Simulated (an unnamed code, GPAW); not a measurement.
## WSO (model structure) sheet: optical absorption

Aim: how much light one layer of WSO (model structure) absorbs, and at which energies. The structure is a model built here, which may or may not match a known phase. The cell is first relaxed with the unnamed code.

Program: GPAW 26.7.0. Level of theory: DFT, PBE, plane-wave PAW (GPAW data sets), scalar-relativistic, RPA, optical limit. Results are calculated unless marked as measured.

This is a report of a sequence of runs, with most program output left out.

## Step 1: Starting point

The cell holds 3 atoms: 1 W, 1 S and 1 O. Cell: a = 2.883 Å, b = 2.883 Å, c = 29.449 Å, α = 90.0°, β = 90.0°, γ = 120.0°. The S of the upper face replaced by O in a single layer of WS2. Vacuum lies along c. The height across the vacuum is the one that the program set for its solve, not the one typed.

## Step 2: Relaxation

Spectra hang on bond lengths, so the cell is first brought to its minimum.

This step: DFT, PBE, plane-wave PAW, default files, scalar-relativistic, relaxation (unnamed code).

input.yaml

```yaml
crystal:
  lattice:
    - [2.8831361882, -2.9e-09, 0.0]
    - [-1.4415680916, 2.496869183, 0.0]
    - [0.0, 0.0, 19.11892362]
  atoms:
    - { symbol: W, position: [0.6666666667, 0.3333333333, 0.5] }
    - { symbol: S, position: [0.0, 0.0, 0.42612978] }
    - { symbol: O, position: [0.0, 0.0, 0.57387022] }
  periodic: [true, true, false]
kpoints:
  mp_grid: { grid: [9, 9, 1] }
scf:
  occupations: { method: fermi_dirac, width: 0.05 }
hamiltonian:
  xc: pbe
output:
  forces: true
  stress: true
relax:
  f_tol: 0.02
  max_steps: 50
  cell: {}
```

Command:

```bash
$ dft run input.yaml --threads 1 --pin off --max-ram 4096MiB --backend cpu --events-out ev --progress --plain --runs-dir out
```

Run time: 36 s. Hardware: 1 thread of Arm Neoverse V2, shared host; peak memory 0.4 GiB.

With the open boundary the program solves in a cell lengthened to 29.4 Å along the normal; volumes below are of that cell.

Step by step:

```tsv
step	energy less that of the first step (eV)	largest force component (eV/Å)	volume (Å³)
1	0.0000	11.2242	212.00
2	-1.4569	1.6179	233.20
3	-1.5243	0.1706	229.26
4	-1.5249	0.0152	230.13
5	-1.5250	0.0071	229.95
6*	-1.5362	0.0075	229.95
7	-1.5361	0.0004	230.33
8*	-1.5363	0.0004	230.33
```

Relaxation steps marked * repeat the geometry before them on a plane-wave basis chosen anew for their cell, so energy and pressure can jump there.

The run keeps the 6 symmetry operations that it works with, so distortions that break them were not tested.

```tsv
cell as run	before	after	change
a (Å)	2.883	3.005	+4.2 %
b (Å)	2.883	3.005	+4.2 %
```

The atoms that moved most (Å, along periodic axes as changes of fractional coordinates times the final cell, across vacuum about the mean position):

```tsv
atom	dx	dy	dz	length
W1	0.000	0.000	0.156	0.156
O3	0.000	0.000	-0.090	0.090
S2	0.000	0.000	-0.066	0.066
```

The relaxed structure:

```cif
data_structure
_symmetry_space_group_name_H-M 'P 1'
_symmetry_Int_Tables_number 1
_cell_length_a 3.0052
_cell_length_b 3.0052
_cell_length_c 29.4493
_cell_angle_alpha 90.000
_cell_angle_beta 90.000
_cell_angle_gamma 120.000
_cell_volume 230.33
loop_
_atom_site_label
_atom_site_type_symbol
_atom_site_fract_x
_atom_site_fract_y
_atom_site_fract_z
_atom_site_occupancy
W1 W 0.66667 0.33333 0.32992 1
S2 S 0.00000 0.00000 0.27440 1
O3 O 0.00000 0.00000 0.36950 1
```

The relaxation ends with a largest force component of 3.8e-4 eV/Å.

## Step 3: Ground state

The self-consistent density comes first; it also tells whether there is a gap, which decides the occupations and the need for a Drude term.

This step: DFT, PBE, plane-wave PAW (GPAW data sets), scalar-relativistic, ground state (GPAW 26.7.0).

The cell differs from the one that the last finished run ended in (c 29.449 → 19.119 Å).

gs.py

```python
from ase import Atoms
from ase.dft.bandgap import bandgap
from gpaw import GPAW, PW, FermiDirac

atoms = Atoms(['W', 'S', 'O'],
              cell=[[3.005200194288, -0.000000003030, 0.000000000000],
                    [-1.502600094520, 2.602579713226, 0.000000000000],
                    [0.000000000000, 0.000000000000, 19.118923620000]],
              scaled_positions=[[0.666666666667, 0.333333333333, 0.512266238100],
                                [1.000000000000, 1.000000000000, 0.426758481700],
                                [1.000000000000, 1.000000000000, 0.573241518300]],
              pbc=[True, True, False])
atoms.calc = GPAW(mode=PW(450), xc='PBE', kpts={'size': (9, 9, 1), 'gamma': True},
                  occupations=FermiDirac(0.05), maxiter=150, txt='gs.txt')
print('energy (eV)', atoms.get_potential_energy())
print('Fermi level (eV)', atoms.calc.get_fermi_level())
print('valence electrons', atoms.calc.get_number_of_electrons())
print('gap (eV)', bandgap(atoms.calc, output=None)[0])
print('direct gap (eV)', bandgap(atoms.calc, direct=True, output=None)[0])
atoms.calc.write('gs.gpw')
```

Command:

```bash
$ OMP_NUM_THREADS=1 python gs.py
```

Numbers from this step:

* energy: -23.83 eV
* Fermi energy: -0.6502 eV
* gap on the k-mesh: 1.544 eV
* direct gap on the mesh: 2.340 eV
* electrons: 26

There is a gap, 1.54 eV on this mesh (points off the mesh can give less), so no carriers' term is needed.

## Step 4: Bands for the response

At the fixed density, many empty bands are solved on the mesh of the response, since the spectrum sums over them.

This step: DFT, PBE, plane-wave PAW (GPAW data sets), scalar-relativistic, bands at fixed density (GPAW 26.7.0).

nscf.py

```python
from ase.dft.bandgap import bandgap
from gpaw import GPAW, FermiDirac

calc = GPAW('gs.gpw').fixed_density(kpts={'size': (24, 24, 1), 'gamma': True}, nbands=50, convergence={'bands': 44},
                                    occupations=FermiDirac(0.001), txt='nscf.txt')
print('gap (eV)', bandgap(calc, output=None)[0])
print('direct gap (eV)', bandgap(calc, direct=True, output=None)[0])
print('top band over the Fermi level (eV)', min(calc.get_eigenvalues(kpt=k)[43] for k in range(len(calc.get_ibz_k_points()))) - calc.get_fermi_level())
calc.write('full.gpw', mode='all')
```

Command:

```bash
$ OMP_NUM_THREADS=1 python nscf.py
```

Read-outs, printed or worked out from the files:

```
direct gap on the mesh : 2.329 eV
```

## Step 5: Dielectric function, RPA

Transitions between filled and empty bands, summed over the zone, give the optical response, so mesh, band count and broadening shape it.

The induced potential is part of this response.

This step: DFT, PBE, plane-wave PAW (GPAW data sets), scalar-relativistic, RPA, optical limit (GPAW 26.7.0).

df.py

```python
from gpaw.response.df import DielectricFunction

df = DielectricFunction('full.gpw', frequencies={'type': 'nonlinear', 'domega0': 0.03, 'omega2': 8},
                        ecut=50,
                        eta=0.05,
                        nbands=44,
                        truncation='2D',
                        txt='df.txt')
for direction in ['x', 'z']:
    df.get_polarizability(xc='RPA', direction=direction, filename=f'df_{direction}.csv')
```

Command:

```bash
$ OMP_NUM_THREADS=1 python df.py
```

This step gave:

- static polarisability along x: 4.501 Å

Some rows of df_x.csv (energy; Re and Im without local fields; Re and Im with them):

```text
0.000000, 4.763702, 0.000000, 4.501152, 0.000000
0.460735, 4.831349, 0.015031, 4.561551, 0.013399
0.943989, 5.070161, 0.035954, 4.773332, 0.031709
1.451455, 5.616094, 0.077725, 5.248678, 0.066756
1.984998, 7.068446, 0.247406, 6.450324, 0.196345
2.546682, 8.256594, 6.446592, 8.183814, 4.715255
3.138794, 3.624617, 6.153996, 4.674872, 5.947253
3.763875, 2.338241, 3.223941, 1.978387, 3.798748
4.424758, 3.052076, 3.984047, 1.843849, 4.245736
5.124608, -2.106803, 6.726558, -1.885195, 6.455666
5.866977, -0.487820, 4.101874, -0.660207, 3.801810
6.655862, -1.304422, 2.581042, -1.369512, 2.521344
7.495775, -0.331541, 3.104624, -0.271863, 2.894159
8.391833, -0.670629, 3.282215, -0.572331, 3.022336
9.349861, -1.501937, 2.059829, -1.499610, 1.963870
10.376517, -1.156409, 1.611575, -0.997932, 1.683983
11.479449, -0.765418, 1.620577, -0.840615, 1.389802
12.667487, -1.493474, 0.881539, -1.284153, 0.972158
13.950874, -0.826609, 0.905802, -0.672300, 0.793834
```

The absorbance of the free sheet, E ∥ x has structure finer than the step of the table below, so its rows give means over 0.25 eV, whole bins alone (the curve runs from 0 to 15.0 eV). Peaks (eV: height): 3.385: 14.3, 4.200: 17.0, 4.934: 23.4, 8.578: 14.6, 10.306: 10.1.

Sum at mesh points, not converged in k; values under the direct gap are tails of Lorentzian lines. The absorbance of the free sheet, E ∥ x by photon energy; means over each step:

```tsv
photon energy (eV)	absorbance of the free sheet, E ∥ x (%)
0.25	0.00123
0.50	0.00479
0.75	0.0114
1.00	0.0222
1.25	0.0398
1.50	0.0698
1.75	0.128
2.00	0.277
2.25	1.52
2.50	6.02
2.75	8.13
3.00	9.56
3.25	11.5
3.50	12.1
3.75	9.26
4.00	8.58
4.25	14.9
4.50	11.2
4.75	14.7
5.00	21.2
5.25	15.1
5.50	12.9
5.75	13.1
6.00	13.8
6.25	12.3
6.50	11.1
6.75	9.39
7.00	9.00
7.25	10.5
7.50	12.2
7.75	11.9
8.00	10.9
8.25	12.5
8.50	14.2
8.75	12.8
9.00	12.1
9.25	9.80
9.50	8.33
9.75	8.12
10.00	7.61
10.25	9.50
10.50	9.60
10.75	7.74
11.00	7.35
11.25	7.34
11.50	8.50
11.75	8.65
12.00	7.51
12.25	7.81
12.50	8.80
12.75	6.35
13.00	5.21
13.25	4.55
13.50	5.00
13.75	5.78
14.00	6.36
14.25	5.60
14.50	5.40
14.75	5.24
```

The Im polarisability per area has structure finer than the step of the table below, so its rows give means over 0.5 eV, whole bins alone (the curve runs from 0 to 15.0 eV). Peaks (eV: height): E ∥ x 3.38: 7.78, 4.20: 7.76, 4.93: 9.96; E ∥ z 4.98: 0.0442, 8.52: 0.0652, 8.96: 0.0599, 10.10: 0.0905, 12.34: 0.131, 13.25: 0.154, 14.49: 0.148.

Sum at mesh points, not converged in k; values under the direct gap are tails of Lorentzian lines. The Im polarisability per area by photon energy; means over each step:

```tsv
photon energy (eV)	E ∥ x (Å)	E ∥ z (Å)
0.5	0.0148	5.1e-5
1.0	0.0351	1.0e-4
1.5	0.0749	1.7e-4
2.0	0.265	2.7e-4
2.5	3.58	9.5e-4
3.0	5.63	0.00137
3.5	6.03	0.00310
4.0	4.58	0.00671
4.5	4.94	0.00740
5.0	7.48	0.0294
5.5	4.43	0.0183
6.0	4.09	0.0203
6.5	2.95	0.0191
7.0	2.32	0.0212
7.5	2.82	0.0341
8.0	2.53	0.0412
8.5	2.95	0.0505
9.0	2.30	0.0498
9.5	1.56	0.0613
10.0	1.42	0.0810
10.5	1.54	0.0763
11.0	1.14	0.0699
11.5	1.23	0.0533
12.0	1.11	0.0810
12.5	1.14	0.115
13.0	0.660	0.126
13.5	0.618	0.138
14.0	0.731	0.126
14.5	0.613	0.132
```

## Step 6: Summary of results

```yaml
static_polarisability_along_x: 4.50 Å
```

What this shows: At this level (PBE, RPA) the WSO sheet has a static in-plane polarisability of 4.50 Å and absorbs 1.1 % of green light at normal incidence. On the mesh the gap is 1.54 eV and the least direct gap 2.33 eV, so on this mesh the band edges lie at different points. Excitons and phonon-assisted transitions are missing; PBE gaps are as a rule too small, which pulls the onset down and the polarisability up. Spin-orbit coupling is left out although heavy atoms are present. GPAW gives the polarisability directly, with the Coulomb interaction cut off across the sheet. In this version of GPAW the matrix elements of the optical limit are incomplete, which can lower ε − 1 by up to a tenth where first-row anions or d states rule, and shift it by more in d metals. The sum runs over mesh points 0.10 Å⁻¹ apart with no interpolation, so peaks are partly noise of the mesh and static values carry its error.

[Machine, clock and banner lines and Python warnings are left out of the logs.]

[Logs are printed without paths, hosts, clocks, repeated set-up lines and the standing remarks that a program may print on its own settings, such as how far it seeks lower states.]

[Hosts, paths, dates, database ids (printed as entryN), source tags and the programs' standing remarks are cut or masked in the printed files.]
